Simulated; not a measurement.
# CaO (Lime, Fm-3m): modes against uniaxial strain along [001], part 3 of 3

Wanted: the shifts of the zone-centre modes of CaO (Lime, Fm-3m) with strain.

DFT PBE, scalar-relativistic, plane waves, PAW; PAW set soft_1.

So far, highest optical mode at the zone centre (no LO-TO term) (cm⁻¹): step 4 (zone-centre response at rest) 255.

## (6) Zone-centre modes of the member: uniaxial strain of +4 % along [001]

The zone-centre modes follow for uniaxial strain of +4 % along [001], with the response to a field.

The input, input.yaml:

```yaml
crystal:
  lattice:
    - [0.0, 2.3958074671, 2.5120186241]
    - [2.3958074671, 0.0, 2.5120186241]
    - [2.3958074671, 2.3958074671, 0.0]
  atoms:
    - { symbol: O, position: [0.5, 0.5, 0.5] }
    - { symbol: Ca, position: [0.0, 0.0, 0.0] }
kpoints:
  mp_grid: { grid: [8, 8, 8] }
hamiltonian:
  xc: pbe
  pseudopotentials: { kind: paw, paw: { folder: soft_1 } }
scf:
  occupations: { method: fixed }
output:
  eigenvalues: true
phonons:
  method: dfpt
  dielectric: true
  rigid_motions: translations
```

On the command line:

```bash
dft run input.yaml --threads 4 --pin off --max-ram 10240MiB --backend cpu --events-out ev --progress --plain --runs-dir out
```

Numbers of over 12 decimals in the logs are rounded to 6 here.

The program printed:

```text
[...]
Crystal: 2 atoms, lattice volume = 28.837 Å³
Basis set: ecut = 420 eV, 553 PW (Γ), exchange–correlation on 48×48×48 points (8 copies of the dense FFT grid, shifted against one another)
Bands: 12, of which v1, the nominal top of the filled ones, is band 8 counted from 1 (7 counted from 0)
Symmetry: 16 space group operations
k-points: 150 of 512 (irreducible under 2 space group operations, time reversal used)
[...]
SCF iter   1: F=—  HF=-2388.344397 eV  |F-HF|=—  |Δ(HF+E_count)|=         —  Δρ=1.03e-1  dr2=2.86e0  ethr=3.10e-3  ⟨swp⟩=4.3  Hψ=10598  notcnv=0  defer=17
[...]
SCF iter   9: F=-2387.707851 eV  HF=-2387.707851 eV  |F-HF|=1.09e-11  |Δ(HF+E_count)|=  2.41e-11  Δρ=1.89e-7  dr2=1.29e-11  ethr=1.00e-12  ⟨swp⟩=8.1  Hψ=11612  notcnv=0
SCF 1 converged in 9 iterations: F = -2387.707851 eV  dr2 = 1.29e-11
[...]
NSCF: frozen V_eff on 3 k-points
[...]
Bands: 9, of which v1, the nominal top of the filled ones, is band 8 counted from 1 (7 counted from 0)
k-points: 144 of 512 (irreducible under 4 space group operations)
[...]
Eigensolver: Dense (144 Hₖ)
SCF iter   1: F=—  HF=-2387.708061 eV  |F-HF|=—  |Δ(HF+E_count)|=         —  Δρ=3.10e-4  dr2=4.42e-6  ethr=1.00e-1
[...]
SCF iter   4: F=-2387.708066 eV  HF=-2387.708066 eV  |F-HF|=7.23e-9  |Δ(HF+E_count)|=   4.80e-8  Δρ=8.50e-6  dr2=6.14e-9  ethr=8.52e-9
SCF 1 converged in 4 iterations: F = -2387.708066 eV  dr2 = 6.14e-9
[...]
SCF converged after 9 iterations
Free energy (F): -2387.707851 eV
[...]
Internal energy: -2387.707851 eV  (E = F + TS)
E sigma→0 (E₀):  -2387.707851 eV
Fermi energy:    7.319826 eV
[...]
--- Band table (eV; the first three rows and the last of 150) ---
  k-point 0: bands = [... 4 lower, -8.1594, 7.2307, 7.3198, 7.3198, 11.6483, 13.2376, 13.5476, 13.5476]
  k-point 1: bands = [... 4 lower, -7.9713, 6.7662, 7.0720, 7.1178, 12.3149, 13.3558, 13.6525, 13.7820]
  k-point 2: bands = [... 4 lower, -7.5758, 5.8058, 6.6559, 6.6823, 13.4345, 13.7510, 14.3069, 14.3975]
  k-point 149: bands = [... 4 lower, -7.9327, 5.8233, 6.9851, 6.9851, 11.0493, 15.0496, 15.9924, 16.5485]
[...]
ASR residual: 1.575e-4 → 0.000e0 eV/Å²; symmetrization residual: 7.913e-7 eV/Å²
  ASR residual per site (eV/Å²): 1.57e-4 3.48e-5
  Γ frequencies (cm⁻¹): 0.00 0.00 0.00 156.26 275.97 275.97
  ε∞ (high-frequency dielectric tensor):
        3.791828     0.000000     0.000000
        0.000000     3.791828     0.000000
        0.000000     0.000000     3.754190
  ε⁰ (static dielectric tensor: ions relaxed, cell fixed):
       14.987921     0.000000     0.000000
        0.000000    14.987921     0.000000
        0.000000     0.000000    35.017133
  ε⁰ − ε∞ (ionic part):
       11.196093     0.000000     0.000000
        0.000000    11.196093     0.000000
        0.000000     0.000000    31.262942
[...]
Born effective charges Z* (e; rows j = field, columns β = displacement):
    site 0:
        -2.39036    0.00000    0.00000
         0.00000   -2.39036    0.00000
         0.00000    0.00000   -2.26178
    site 1:
         2.39036    0.00000    0.00000
         0.00000    2.39036    0.00000
         0.00000    0.00000    2.26178
  Z* charge neutrality: 1.253e-3 e pre-enforcement
[...]
optical modes at Γ without the LO–TO term, one row a degenerate level:
      ω (cm⁻¹)  modes    IR ((D/Å)²/amu)
        156.26      1            10.3217
        275.97      2            23.0570
  optical modes at Γ + LO–TO along q̂ = [1.0000, 0.0000, 0.0000]:
      ω (cm⁻¹)  modes    IR ((D/Å)²/amu)
        156.26      1            10.3217
        275.97      1            11.5285
        548.66      1            11.5285
  optical modes at Γ + LO–TO along q̂ = [0.0000, 1.0000, 0.0000]:
      ω (cm⁻¹)  modes    IR ((D/Å)²/amu)
        156.26      1            10.3217
        275.97      1            11.5285
        548.66      1            11.5285
  optical modes at Γ + LO–TO along q̂ = [0.0000, 0.0000, 1.0000]:
      ω (cm⁻¹)  modes    IR ((D/Å)²/amu)
        275.97      2            23.0570
        477.25      1            10.3217
```

Run time: 18 s. Hardware: 4 threads of Arm Neoverse V1, shared host; peak memory 0.52 GiB; 67 s of CPU time.

This step gave:

| Quantity | Value |
| --- | --- |
| sum-rule residual before enforcement | 1.57e-4 eV/Å² |
| miss of the charge sum rule | 0.001253 e |
| estimated error of the dielectric tensor | 0.008923 |
| estimated error of the Born charges | 0.01205 e |
| point group | 4/mmm |
| highest optical mode at the zone centre (no LO-TO term) | 276.0 cm⁻¹ |
| lowest optical zone-centre mode | 156.3 cm⁻¹ |
| mean high-frequency dielectric constant | 3.779 |
| largest Born charge (third of the trace) | -2.348 e |
| mean static dielectric constant | 21.66 |
| top of the zone-centre spectrum with the field | 548.7 cm⁻¹ |

Without the LO-TO term. Patterns of degenerate modes are one choice out of their space. Modes at Γ, with each element's share of the kinetic energy:

| mode | frequency (cm⁻¹) | symmetry | O % | Ca % |
| --- | --- | --- | --- | --- |
| 1 | 0.0 | acoustic | 29 | 71 |
| 2 | 0.0 | acoustic | 29 | 71 |
| 3 | 0.0 | acoustic | 29 | 71 |
| 4 | 156.3 | A2u | 71 | 29 |
| 5 | 276.0 | Eu | 71 | 29 |
| 6 | 276.0 | Eu | 71 | 29 |

Displacements in mode 4 (156.3 cm⁻¹), the largest set to 1:
```
O1   0.00  0.00  1.00
Ca2  0.00  0.00 -0.40
```

Displacements in mode 6 (276.0 cm⁻¹), the largest set to 1:
```
O1   0.00  1.00  0.00
Ca2  0.00 -0.40  0.00
```

Transverse modes. Infrared lines, with heights relative to the strongest:

| position (cm⁻¹) | label | relative intensity |
| --- | --- | --- |
| 156 | A2u | 45 |
| 276 | Eu | 100 |

Without the LO-TO term the lowest optical mode is real, 156 cm⁻¹, and the highest lies at 276.0 cm⁻¹.

Between step 4 and this run (strain 4 %) the value for the highest optical mode at the zone centre (no LO-TO term) moves from 255 cm⁻¹ to 276 cm⁻¹ (+8 %).

## (7) Relaxation of a member: uniaxial strain of -4 % along [001]

The cell takes a uniaxial strain of -4 % along [001]. The strained length and the angles are held, while the rest of the cell and the atoms relax.

input.yaml, the sections that differ from step 6:

```yaml
crystal:
  lattice:
    - [0.0, 2.4326608628, 2.3187864224]
    - [2.4326608628, 0.0, 2.3187864224]
    - [2.4326608628, 2.4326608628, 0.0]
  atoms:
    - { symbol: O, position: [0.5, 0.5, 0.5] }
    - { symbol: Ca, position: [0.0, 0.0, 0.0] }
  conventional_axes: [[-1, 1, 1], [1, -1, 1], [1, 1, -1]]
output:
  forces: true
  stress: true
  eigenvalues: true
relax:
  adjacent_minimum: "off"
  f_tol: 0.001
  max_steps: 60
  cell: { stress_tol: 0.01, fix: [c, angles] }
# kpoints, hamiltonian, scf: as in step 6
# phonons: removed
```

The program printed:

```text
[...]
Crystal: 2 atoms, lattice volume = 27.444 Å³
Basis set: ecut = 420 eV, 535 PW (Γ), exchange–correlation on 48×48×48 points (8 copies of the dense FFT grid, shifted against one another)
Bands: 12, of which v1, the nominal top of the filled ones, is band 8 counted from 1 (7 counted from 0)
Symmetry: 16 space group operations
[...]
k-points: 59 of 512
[...]
k-point 58: bands = [... 4 lower, -7.5295, 6.6848, 7.3090, 7.3090, 11.3185, 15.9431, 16.7153, 17.3657]
--- Relaxed structure (4 steps of the walk, 4 accepted, 2 SCFs on fresh bases) ---
[...]
cell:  # Å, volume = 27.5872 Å³
    - [0.0, 2.438981, 2.3187864224]
    - [2.438981, 0, 2.3187864224]
    - [2.438981, 2.438981, 0]
  atoms:
    - { symbol: O, position: [0.500000, 0.500000, 0.5] }
    - { symbol: Ca, position: [0, 0, 0] }
[key lines of the parts left out:]
SCF converged after 5 iterations
Free energy (F): -2387.698879 eV
Fermi energy:    7.863376 eV
P = ⅓ Tr σ = 3.0187 GPa (30.187 kbar)
```

Wall time 2.6 s (4 threads); peak memory 0.29 GiB.

The steps of the relaxation:

| step | energy less that of the first step (eV) | largest force component (eV/Å) | pressure (GPa) | volume (Å³) |
| --- | --- | --- | --- | --- |
| 1 | 0.0000 | 0.0000 | 3.57 | 27.44 |
| 2 | -0.0001 | 0.0000 | 3.03 | 27.58 |
| 3 | -0.0001 | 0.0000 | 3.02 | 27.58 |
| 4* | -0.0003 | 0.0000 | 3.04 | 27.58 |
| 5 | -0.0003 | 0.0000 | 3.02 | 27.59 |
| 6* | -0.0003 | 0.0000 | 3.02 | 27.59 |

Relaxation steps marked * repeat the geometry before them on a plane-wave basis chosen anew for their cell, so energy and pressure can jump there.

The run keeps the 16 symmetry operations that it works with, so distortions that break them were not tested.

| conventional cell, symmetrised | before | after | change |
| --- | --- | --- | --- |
| a (Å) | 3.440 | 3.449 | +0.3 % |
| b (Å) | 3.440 | 3.449 | +0.3 % |
| c (Å) | 4.638 | 4.638 | +0.0 % |
| volume (Å³/atom) | 13.72 | 13.79 | +0.5 % |

Final coordinates:

```xyz
2
Lattice="0.0000 2.4390 2.3188 2.4390 0.0000 2.3188 2.4390 2.4390 0.0000" Properties=species:S:1:pos:R:3 pbc="T T T"
O     2.4390    2.4390    2.3188
Ca    0.0000    0.0000    0.0000
```

Numbers from this step:

```yaml
pressure: 3.019 GPa
gap_on_the_k_mesh: 3.455 eV
volume_per_atom: 13.79 Å³
```

The forces vanish by symmetry.

The cell grew by 0.5 % in volume.

## (8) Modes of this member: uniaxial strain of -4 % along [001]

The zone-centre modes follow for uniaxial strain of -4 % along [001], with the response to a field.

input.yaml, the sections that differ from step 7:

```yaml
crystal:
  lattice:
    - [0.0, 2.4389810953, 2.3187864224]
    - [2.4389810953, 0.0, 2.3187864224]
    - [2.4389810953, 2.4389810953, 0.0]
  atoms:
    - { symbol: O, position: [0.5, 0.5, 0.5] }
    - { symbol: Ca, position: [0.0, 0.0, 0.0] }
output:
  eigenvalues: true
phonons:
  method: dfpt
  dielectric: true
  rigid_motions: translations
# kpoints, hamiltonian, scf: as in step 7
# relax: removed
```

The program printed:

```text
[...]
Crystal: 2 atoms, lattice volume = 27.587 Å³
Basis set: ecut = 420 eV, 535 PW (Γ), exchange–correlation on 48×48×48 points (8 copies of the dense FFT grid, shifted against one another)
Bands: 12, of which v1, the nominal top of the filled ones, is band 8 counted from 1 (7 counted from 0)
Symmetry: 16 space group operations
k-points: 150 of 512 (irreducible under 2 space group operations, time reversal used)
[...]
optical modes at Γ + LO–TO along q̂ = [1.0000, 0.0000, 0.0000]:
      ω (cm⁻¹)  modes    IR ((D/Å)²/amu)
[...]
optical modes at Γ + LO–TO along q̂ = [0.0000, 1.0000, 0.0000]:
      ω (cm⁻¹)  modes    IR ((D/Å)²/amu)
[...]
358.09      1            12.2568
        519.25      1            10.7499
  optical modes at Γ + LO–TO along q̂ = [0.0000, 0.0000, 1.0000]:
      ω (cm⁻¹)  modes    IR ((D/Å)²/amu)
        222.03      2            21.4997
        612.80      1            12.2568
[key lines of the parts left out:]
SCF converged after 8 iterations
Free energy (F): -2387.698879 eV
Fermi energy:    7.863372 eV
```

It took 17 s on 4 threads; peak memory 0.51 GiB.

This step gave:

* sum-rule residual before enforcement: 3.32e-4 eV/Å²
* miss of the charge sum rule: 0.001244 e
* estimated error of the dielectric tensor: 0.009068
* estimated error of the Born charges: 0.01149 e
* highest optical mode at the zone centre (no LO-TO term): 358.1 cm⁻¹
* lowest optical zone-centre mode: 222.0 cm⁻¹
* mean high-frequency dielectric constant: 3.792
* largest Born charge (third of the trace): -2.360 e
* mean static dielectric constant: 17.49
* top of the zone-centre spectrum with the field: 612.8 cm⁻¹

Without the LO-TO term. Patterns of degenerate modes are one choice out of their space. Modes at Γ, with each element's share of the kinetic energy:

| mode | frequency (cm⁻¹) | symmetry | O % | Ca % |
| --- | --- | --- | --- | --- |
| 1 | 0.0 | acoustic | 29 | 71 |
| 2 | 0.0 | acoustic | 29 | 71 |
| 3 | 0.0 | acoustic | 29 | 71 |
| 4 | 222.0 | Eu | 71 | 29 |
| 5 | 222.0 | Eu | 71 | 29 |
| 6 | 358.1 | A2u | 71 | 29 |

Transverse modes. Infrared lines, with heights relative to the strongest:

| position (cm⁻¹) | label | relative intensity |
| --- | --- | --- |
| 222 | Eu | 100 |
| 358 | A2u | 57 |

Without the LO-TO term the lowest optical mode is real, 222 cm⁻¹, and the highest lies at 358.1 cm⁻¹.

Between step 4 and this run (strain -4 %) the value for the highest optical mode at the zone centre (no LO-TO term) moves from 255 cm⁻¹ to 358 cm⁻¹ (+40 %).

## (9) All members side by side

The members are set side by side, also those not shown above.

Stress is positive in compression; energies are extrapolated to zero smearing, and E0 is that at rest; the axis is the direction of the strain; the edges not held and the atoms are relaxed in each cell. State of the crystal along the series:

| strain (%) | stress along the axis (GPa) | free strain along [100] (%) | free strain along [010] (%) | E - E0 (meV/atom) | gap on mesh (eV) | ε∞ along the axis | ε∞ across the axis, mean | ε0 along the axis | ε0 across the axis, mean | largest Born charge in size, a third of the trace (e) | top mode with the field, highest of q along x, y and z (cm⁻¹) |
| --- | --- | --- | --- | --- | --- | --- | --- | --- | --- | --- | --- |
| -4 | 9.056 | 0.9762 | 0.9762 | 14.84 | 3.455 | 3.832 | 3.772 | 11.22 | 20.63 | 2.36 | 612.8 |
| -3 | 6.369 | 0.7145 | 0.7145 | 7.953 | 3.511 | 3.82 | 3.777 | 12.19 | 19.29 | 2.358 | 592 |
| -2 | 3.983 | 0.4639 | 0.4639 | 3.364 | 3.563 | 3.808 | 3.781 | 13.38 | 18.25 | 2.355 | 572.5 |
| -1 | 1.867 | 0.2254 | 0.2254 | 0.7933 | 3.612 | 3.797 | 3.784 | 14.87 | 17.43 | 2.353 | 554.1 |
| 0 | -0.005299 | 0 | 0 | 0 | 3.658 | 3.787 | 3.787 | 16.76 | 16.76 | 2.352 | 536.7 |
| 1 | -1.651 | -0.219 | -0.219 | 0.7297 | 3.638 | 3.777 | 3.789 | 19.25 | 16.21 | 2.35 | 540.2 |
| 2 | -3.101 | -0.4259 | -0.4259 | 2.83 | 3.622 | 3.769 | 3.791 | 22.68 | 15.74 | 2.349 | 543.2 |
| 3 | -4.369 | -0.6231 | -0.6231 | 6.074 | 3.608 | 3.761 | 3.792 | 27.54 | 15.33 | 2.348 | 546 |
| 4 | -5.476 | -0.8113 | -0.8113 | 10.36 | 3.597 | 3.754 | 3.792 | 35.02 | 14.99 | 2.348 | 548.7 |

Without the LO-TO term; optical modes are counted from below at rest and tracked from member to member by their patterns, and modes that stay within 0.3 cm⁻¹ of each other stand once; labels, where given, are those at rest; the edges not held and the atoms are relaxed in each cell. Optical modes along the series:

| strain (%) | optical mode 1 T1u, singlet (cm⁻¹) | optical mode 2 T1u, doublet (cm⁻¹) |
| --- | --- | --- |
| -4 | 358.1 | 222 |
| -3 | 331.4 | 232 |
| -2 | 305.4 | 240.7 |
| -1 | 280 | 248.4 |
| 0 | 255.1 | 255.1 |
| 1 | 230.5 | 261.2 |
| 2 | 206 | 266.6 |
| 3 | 181.4 | 271.5 |
| 4 | 156.3 | 276 |

Value and slope at zero strain of a cubic (a lower polynomial where under five rows exist) through the rows within 2 % of rest. Slopes at rest:

| mode | frequency (cm⁻¹) | shift per percent of strain (cm⁻¹) | shift per GPa of compressive stress (cm⁻¹) |
| --- | --- | --- | --- |
| optical mode 1 T1u, singlet | 255.1 | -24.73 | 14.09 |
| optical mode 2 T1u, doublet | 255.1 | 6.4 | -3.65 |

## (10) Results

| Property | Result |
| --- | --- |
| members | 9 |
| highest optical mode at the zone centre (no LO-TO term), at rest | 255.1 cm⁻¹ |
| Young’s modulus along [001] | 176 GPa |
| optical mode 1 T1u, singlet, shift per percent | -24.73 cm⁻¹ |
| optical mode 2 T1u, doublet, shift per percent | 6.40 cm⁻¹ |

What this shows: The stress changes by 1.76 GPa for each percent, a Young’s modulus of 176 GPa along [001]. For each percent the free edge responds with -0.22 %. The strain lowers the symmetry: the level at 255.1 cm⁻¹ splits, into 358.1 and 222.0 cm⁻¹ at -4 %. The fastest shift in the table of slopes is -24.7 cm⁻¹ for each percent (optical mode 1 T1u, singlet), or 14.1 cm⁻¹ for each GPa of compressive stress. For small strain, the measured shift of a line that Raman or infrared light can see, divided by its slope, estimates the stress, if the state of stress is of this kind. For infrared-active modes these slopes hold for the transverse lines; longitudinal ones carry the field and shift otherwise. These are harmonic frequencies at zero temperature: anharmonic shifts, linewidths and thermal expansion are left out. Only the zone centre was solved, so an instability at another wavevector cannot show here.

[Logs are printed without paths, hosts, clocks, repeated set-up lines and the standing remarks that a program may print on its own settings, such as how far it seeks lower states.]

[Hosts, paths, dates, database ids (printed as entryN), source tags and the programs' standing remarks are cut or masked in the printed files.]
